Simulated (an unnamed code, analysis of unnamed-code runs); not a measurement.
# An added hole started on Fe in FePO4 (P6_422), part 2 of 2

Aim: the energy barrier that a trapped hole meets when it moves from one Fe atom to another one nearby in FePO4 (P6_422). The model is a cell of 72 host atoms.

unnamed code; plane-wave PAW DFT, PBEsol+U; relaxation of all atoms of a supercell at fixed charge in a uniform background; PAW set soft_1.

So far. Step 2 (The cell without the carrier): The largest displacement from an ideal site is 0.237 Å. The cell has lost symmetry on the way: at this sampling the host distorts without any carrier, the carrier can change that, and the distances below mix its own distortion with the host's.

**3. The hole on the first site**

The nearest neighbour or neighbours of the site start displaced and the site's starting moment is changed by the carrier's spin, since a carrier doesn't trap itself in the undistorted lattice.

Contents of A.relax/input.yaml:

```yaml
crystal:
  lattice:
    - [10.68583565, -6.0e-08, 0.0]
    - [-5.34291777, 9.25420516, 0.0]
    - [0.0, 0.0, 11.7699588]
  atoms:
    - { symbol: Fe, position: [-0.000426, 0.242092, 0.833617], spin: 5.0 }
    - { symbol: Fe, position: [0.257822, 0.258155, 0.166877], spin: 5.0 }
    - { symbol: Fe, position: [0.242221, 0.000174, 0.50023], spin: 5.0 }
    - { symbol: P, position: [6.7e-05, 0.243014, 0.333658] }
    - { symbol: P, position: [0.256947, 0.257133, 0.66709] }
    - { symbol: P, position: [0.243001, 0.000372, 0.000218] }
    - { symbol: O, position: [0.288676, 0.422956, 0.087354] }
    - { symbol: O, position: [0.07783, 0.366808, 0.420266] }
    - { symbol: O, position: [0.133732, 0.211463, 0.754198] }
    - { symbol: O, position: [0.396927, 0.287887, 0.72861] }
    - { symbol: O, position: [0.211148, 0.133694, 0.580179] }
    - { symbol: O, position: [0.212577, 0.109814, 0.061747] }
    - { symbol: O, position: [0.287421, 0.39691, 0.605389] }
    - { symbol: O, position: [0.422595, 0.289283, 0.246552] }
    - { symbol: O, position: [0.366486, 0.077813, 0.913306] }
    - { symbol: O, position: [0.102071, 0.389991, 0.939256] }
    - { symbol: O, position: [0.109285, 0.212441, 0.271918] }
    - { symbol: O, position: [0.390356, 0.10322, 0.394939] }
    - { symbol: Fe, position: [9.4e-05, 0.742707, 0.833562], spin: 5.0 }
    - { symbol: Fe, position: [0.257423, 0.757733, 0.166818], spin: 5.0 }
    - { symbol: Fe, position: [0.242349, 0.500221, 0.500339], spin: 5.0 }
    - { symbol: P, position: [-0.000166, 0.743042, 0.333541] }
    - { symbol: P, position: [0.257321, 0.75748, 0.666866] }
    - { symbol: P, position: [0.242275, 0.499846, 0.000204] }
    - { symbol: O, position: [0.288411, 0.922579, 0.087294] }
    - { symbol: O, position: [0.077511, 0.86614, 0.420709] }
    - { symbol: O, position: [0.134119, 0.71209, 0.753935] }
    - { symbol: O, position: [0.397233, 0.788053, 0.72841] }
    - { symbol: O, position: [0.21131, 0.63393, 0.580027] }
    - { symbol: O, position: [0.211874, 0.609411, 0.061564] }
    - { symbol: O, position: [0.288142, 0.897314, 0.605078] }
    - { symbol: O, position: [0.421859, 0.788275, 0.246694] }
    - { symbol: O, position: [0.364999, 0.576968, 0.912639] }
    - { symbol: O, position: [0.103095, 0.891319, 0.938517] }
    - { symbol: O, position: [0.108916, 0.712242, 0.271844] }
    - { symbol: O, position: [0.391322, 0.603462, 0.395716] }
    - { symbol: Fe, position: [0.500135, 0.242603, 0.833607], spin: 5.0 }
    - { symbol: Fe, position: [0.757486, 0.257681, 0.166837], spin: 5.0 }
    - { symbol: Fe, position: [0.742302, 0.00036, 0.500373], spin: 5.0 }
    - { symbol: P, position: [0.499886, 0.243139, 0.333522] }
    - { symbol: P, position: [0.757327, 0.257657, 0.666864] }
    - { symbol: P, position: [0.742319, -0.0002, 0.000189] }
    - { symbol: O, position: [0.788636, 0.422504, 0.087179] }
    - { symbol: O, position: [0.585918, 0.372587, 0.42565] }
    - { symbol: O, position: [0.63409, 0.211886, 0.753964] }
    - { symbol: O, position: [0.89727, 0.288188, 0.728336] }
    - { symbol: O, position: [0.711474, 0.134418, 0.57975] }
    - { symbol: O, position: [0.711828, 0.109216, 0.061697] }
    - { symbol: O, position: [0.785913, 0.404003, 0.600462] }
    - { symbol: O, position: [0.921889, 0.288099, 0.246701] }
    - { symbol: O, position: [0.864982, 0.077092, 0.912602] }
    - { symbol: O, position: [0.603151, 0.391204, 0.93856] }
    - { symbol: O, position: [0.609033, 0.212389, 0.271874] }
    - { symbol: O, position: [0.891364, 0.103289, 0.395738] }
    - { symbol: Fe, position: [0.499574, 0.741986, 0.833664], spin: 5.0 }
    - { symbol: Fe, position: [0.757781, 0.758096, 0.166888], spin: 5.0 }
    - { symbol: Fe, position: [0.742144, 0.500301, 0.500276], spin: 4.0 }
    - { symbol: P, position: [0.500043, 0.743177, 0.333638] }
    - { symbol: P, position: [0.756872, 0.757249, 0.667098] }
    - { symbol: P, position: [0.743041, 0.500304, 0.000253] }
    - { symbol: O, position: [0.788848, 0.922868, 0.087199] }
    - { symbol: O, position: [0.577815, 0.866961, 0.420252] }
    - { symbol: O, position: [0.633668, 0.711225, 0.754274] }
    - { symbol: O, position: [0.896909, 0.787962, 0.728506] }
    - { symbol: O, position: [0.713236, 0.627722, 0.575001] }
    - { symbol: O, position: [0.712471, 0.609548, 0.061948] }
    - { symbol: O, position: [0.787147, 0.897152, 0.605704] }
    - { symbol: O, position: [0.922496, 0.789186, 0.246621] }
    - { symbol: O, position: [0.866452, 0.577965, 0.913315] }
    - { symbol: O, position: [0.602115, 0.889933, 0.939248] }
    - { symbol: O, position: [0.609239, 0.7126, 0.271873] }
    - { symbol: O, position: [0.881923, 0.596758, 0.399925] }
total_charge: 1
basis:
  ecutwfc: 420
  xc_grid: 2
hamiltonian:
  xc: pbesol
  hubbard:
    sites: [{ species: Fe, l: d, u_eff: 4.0 }]
    projectors: ortho-atomic
  pseudopotentials: { kind: paw, paw: { folder: soft_1 }, xc_functional: pbe }
kpoints:
  mp_grid: { grid: [1, 1, 1] }
magnetization:
  spin_polarized: true
  initial_magnetization: 59
  spin_locking: { lock_magnetization: hard }
scf:
  occupations: { method: fermi_dirac, width: 0.01 }
  max_iter: 120
  lower_state_search: "off"
output:
  forces: true
relax:
  f_tol: 0.015
  max_steps: 70
  escape_saddle: false
checkpoint:
  write: "../A.relax.run"
  compress: false
  write_wavefunctions: true
  write_every: 100000
```

The run is started by

```console
$ dft run input.yaml --threads 8 --pin off --max-ram 18841MiB --backend cpu --events-out ev --progress --plain --runs-dir out
```

Numbers of over 12 decimals in the logs are rounded to 6 here.

The program printed:

```text
[...]
Crystal: 72 atoms, lattice volume = 1163.918 Å³
Basis set: ecut = 420 eV, 22761 PW (Γ), exchange–correlation on 144×144×160 points (8 copies of the dense FFT grid, shifted against one another)
Bands: 371, of which v1, the nominal top of the filled ones, is band 270 counted from 1 (269 counted from 0)
Symmetry: 1 space group operations
[...]
k-points: 1
[...]
Starting moments: Σ|m| = 59 μB on 12 of 72 sites
[...]
SCF iter   1: F=—  HF=-89213.448935 eV  |F-HF|=—  |Δ(HF+E_count)|=         —  Δρ=1.38e-1 (↑4.77e-2 ↓1.38e-1)  dr2=3.49e2  dr2_m=4.89e1  M=59.000 μB ∫|m|=59.000 μB  β_m=0.30  ethr=3.10e-3  ⟨swp⟩=6.5  Hψ=3104  notcnv=0  defer=105
[...]
SCF iter  16: F=-89177.908100 eV  HF=-89177.908102 eV  |F-HF|=2.27e-6  |Δ(HF+E_count)|=   1.52e-6  Δρ=1.15e-5 (↑1.15e-5 ↓4.46e-6)  dr2=2.98e-6  dr2_m=3.44e-7  M=59.000 μB ∫|m|=59.168 μB  ethr=1.04e-9  ⟨swp⟩=3.5  Hψ=1697  notcnv=0
SCF 1 converged in 16 iterations: F = -89177.908100 eV  dr2 = 2.98e-6
[...]
relax step   1: F+E_penalty+E_count = -89177.90809985 eV  Δ(F+E_penalty+E_count) = +0.000e0 eV  max|allowed force component| = 2.642e0 eV/Å  Δτ_max = 0.0000 Å  (16 SCF iters, dr2 threshold 5.63e-6 eV, accepted)
[...]
relax step   2: F+E_penalty+E_count = -89178.36208992 eV  Δ(F+E_penalty+E_count) = -4.540e-1 eV  max|allowed force component| = 1.764e0 eV/Å  Δτ_max = 0.0396 Å  (10 SCF iters, dr2 threshold 1.00e-4 eV, accepted)
relax step   3: F+E_penalty+E_count = -89178.69947345 eV  Δ(F+E_penalty+E_count) = -3.374e-1 eV  max|allowed force component| = 2.182e-1 eV/Å  Δτ_max = 0.0717 Å  (10 SCF iters, dr2 threshold 1.00e-4 eV, accepted)
relax step   4: F+E_penalty+E_count = -89178.70697776 eV  Δ(F+E_penalty+E_count) = -7.504e-3 eV  max|allowed force component| = 1.244e-1 eV/Å  Δτ_max = 0.0082 Å  (9 SCF iters, dr2 threshold 2.97e-6 eV, accepted)
relax step   5: F+E_penalty+E_count = -89178.71250659 eV  Δ(F+E_penalty+E_count) = -5.529e-3 eV  max|allowed force component| = 3.959e-2 eV/Å  Δτ_max = 0.0328 Å  (12 SCF iters, dr2 threshold 9.67e-7 eV, accepted)
relax step   6: F+E_penalty+E_count = -89178.71324420 eV  Δ(F+E_penalty+E_count) = -7.376e-4 eV  max|allowed force component| = 2.237e-2 eV/Å  Δτ_max = 0.0056 Å  (9 SCF iters, accepted)
SCF iter   1: F=—  HF=-89178.712845 eV  |F-HF|=—  |Δ(HF+E_count)|=         —  Δρ=6.99e-4 (↑6.99e-4 ↓5.69e-4)  dr2=6.96e-3  dr2_m=1.04e-3  M=59.000 μB ∫|m|=59.126 μB  β_m=0.30  ethr=1.20e-5  ⟨swp⟩=5.5  Hψ=2088  notcnv=0  defer=136
[...]
SCF iter  10: F=-89178.713713 eV  HF=-89178.713713 eV  |F-HF|=3.54e-8  |Δ(HF+E_count)|=   1.11e-7  Δρ=1.52e-6 (↑1.52e-6 ↓1.39e-6)  dr2=8.41e-8  dr2_m=5.11e-9  M=59.000 μB ∫|m|=59.126 μB  ethr=1.86e-11  ⟨swp⟩=3.5  Hψ=1890  notcnv=0
SCF 7 converged in 10 iterations: F = -89178.713713 eV  dr2 = 8.41e-8
relax step   7: F+E_penalty+E_count = -89178.71371283 eV  Δ(F+E_penalty+E_count) = -4.686e-4 eV  max|allowed force component| = 1.127e-2 eV/Å  Δτ_max = 0.0114 Å  (10 SCF iters, accepted)
NSCF: frozen V_eff on 1 k-points
[...]
SCF converged after 10 iterations
[...]
Magnetization: 59.0000 μB (299.0000 up, 240.0000 down)
Absolute magnetization: 59.1261 μB (∫|ρ↑−ρ↓|, with the PAW one-centre terms)
[...]
Per-site moments (μB) at R_I (Å): [(3.758722, 0.771293), (3.758553, 0.771201), (3.759826, 0.771393), [... 69 left out ...]
Free energy (F): -89178.713713 eV
[...]
Internal energy: -89178.694600 eV  (E = F + TS)
E sigma→0 (E₀):  -89178.704156 eV
Entropy (-TS):   -0.019113 eV (-0.265 meV/atom)
Fermi energy:    1.720820 (↑ 1.720820, ↓ 2.681871) eV
[...]
--- Forces (eV/Å), atoms counted from 1 ---
  atom   1  Fe     0.00102110    -0.00103620     0.00120402
  atom   2  Fe     0.00130499    -0.00156551     0.00087663
  [... 11 atoms left out ...]
  atom  14  O     -0.00243936    -0.00402191    -0.00199949
  [... 23 atoms left out ...]
  atom  38  Fe    -0.00241826    -0.00249019     0.00076068
  [... 1 atom left out ...]
  atom  40  P      0.00156573     0.01082420    -0.00168475
  [... 2 atoms left out ...]
  atom  43  O     -0.00125070     0.00176313    -0.00201847
  atom  44  O     -0.00227888    -0.00212329     0.00216174
  [... 4 atoms left out ...]
  atom  49  O      0.00342541    -0.00313682     0.00163299
  atom  50  O      0.00288558     0.00197575     0.00037658
  [... 2 atoms left out ...]
  atom  53  O      0.00158157    -0.00148549     0.00170429
  [... 3 atoms left out ...]
  atom  57  Fe    -0.00084402     0.00045225    -0.00008654
  [... 14 atoms left out ...]
  atom  72  O      0.00398927     0.00395082    -0.00204858
  max |Σ_I F_I| component: 1.98e-5 eV/Å
--- Band table (eV) ---
[...]
Occupation matrices written to <dir>
--- Relaxed structure (7 steps of the walk, 7 accepted, 0 SCFs on fresh bases) ---
  F+E_penalty+E_count = -89178.71371283 eV   max|allowed force component| = 1.127e-2 eV/Å
  atoms:
    - { symbol: Fe, position: [-0.000122, 0.243012, 0.833608] }
    - { symbol: Fe, position: [0.257072, 0.257335, 0.167022] }
    [... 11 atoms left out ...]
    - { symbol: O, position: [0.421231, 0.289549, 0.247844] }
    [... 23 atoms left out ...]
    - { symbol: Fe, position: [0.756910, 0.257102, 0.166793] }
    [... 1 atom left out ...]
    - { symbol: P, position: [0.499953, 0.243557, 0.333526] }
    [... 2 atoms left out ...]
    - { symbol: O, position: [0.788781, 0.421294, 0.086250] }
    - { symbol: O, position: [0.579288, 0.367688, 0.419579] }
    [... 4 atoms left out ...]
    - { symbol: O, position: [0.788271, 0.396675, 0.604751] }
    - { symbol: O, position: [0.920706, 0.288374, 0.247619] }
    [... 2 atoms left out ...]
    - { symbol: O, position: [0.607776, 0.211816, 0.270831] }
    [... 3 atoms left out ...]
    - { symbol: Fe, position: [0.743205, 0.500222, 0.500255] }
    [... 14 atoms left out ...]
    - { symbol: O, position: [0.891724, 0.603798, 0.395698] }
```

It took 82 s on 8 threads of Arm Neoverse V2, shared host; peak memory 2.6 GiB; 10 min of CPU time.

Relaxation path:

```
step  energy less that of the first step (eV)  largest force component (eV/Å)
   1                                   0.0000                          2.6422
   2                                  -0.4540                          1.7644
   3                                  -0.7914                          0.2182
   4                                  -0.7989                          0.1244
   5                                  -0.8044                          0.0396
   6                                  -0.8051                          0.0224
   7                                  -0.8056                          0.0113
```

The atoms that moved most (Å):

```
atom      dx      dy      dz  length
 O49   0.064  -0.068   0.050   0.106
 O72   0.067   0.065  -0.050   0.106
 O44  -0.045  -0.045  -0.071   0.096
 O65  -0.042   0.046   0.070   0.094
 O51   0.021   0.018   0.023   0.036
 O33   0.013   0.020   0.019   0.031
 O70   0.007   0.019  -0.019   0.028
 O25   0.016  -0.012  -0.017   0.026
```

The moves above count from the input, in which the site's nearest neighbours were already displaced; the distances below compare with the cell without the carrier.

Distances from Fe57 without and with the hole:

```
atom  without (Å)  with (Å)
 O44         1.87      1.87
 O65         1.87      1.87
 O72         1.87      1.87
 O49         1.87      1.87
```

The largest changes of the moments are -0.02 μB on O72, -0.02 μB on O35 and -0.02 μB on O49. The carrier did not stay on the chosen site.

**4. Outcome**

| Item | Value |
| --- | --- |
| carrier trapped on the chosen site | no |
| size of the moment change on that site | 0.01 μB |

With PBEsol+U (4 eV) (Fe d 4.0 eV) the hole does not stay on the chosen Fe atom: it is spread over more than 30 atoms in effect, so no hop between such sites was computed. The magnetic order was assumed and need not be the ground state; parallel spins on neighbours help a carrier to spread. The search for lower electronic states was switched off. Another U, a hybrid or another start may give another answer. What this leaves open: sampling at the zone centre alone can move energies of charged and open-shell states by tenths of an eV or more in cells of this size; gap and trapping depend on the U chosen (Fe d 4.0 eV).

[Logs are printed without paths, hosts, clocks, repeated set-up lines and the standing remarks that a program may print on its own settings, such as how far it seeks lower states.]

[Hosts, paths, dates, database ids (printed as entryN), source tags and the programs' standing remarks are cut or masked in the printed files.]
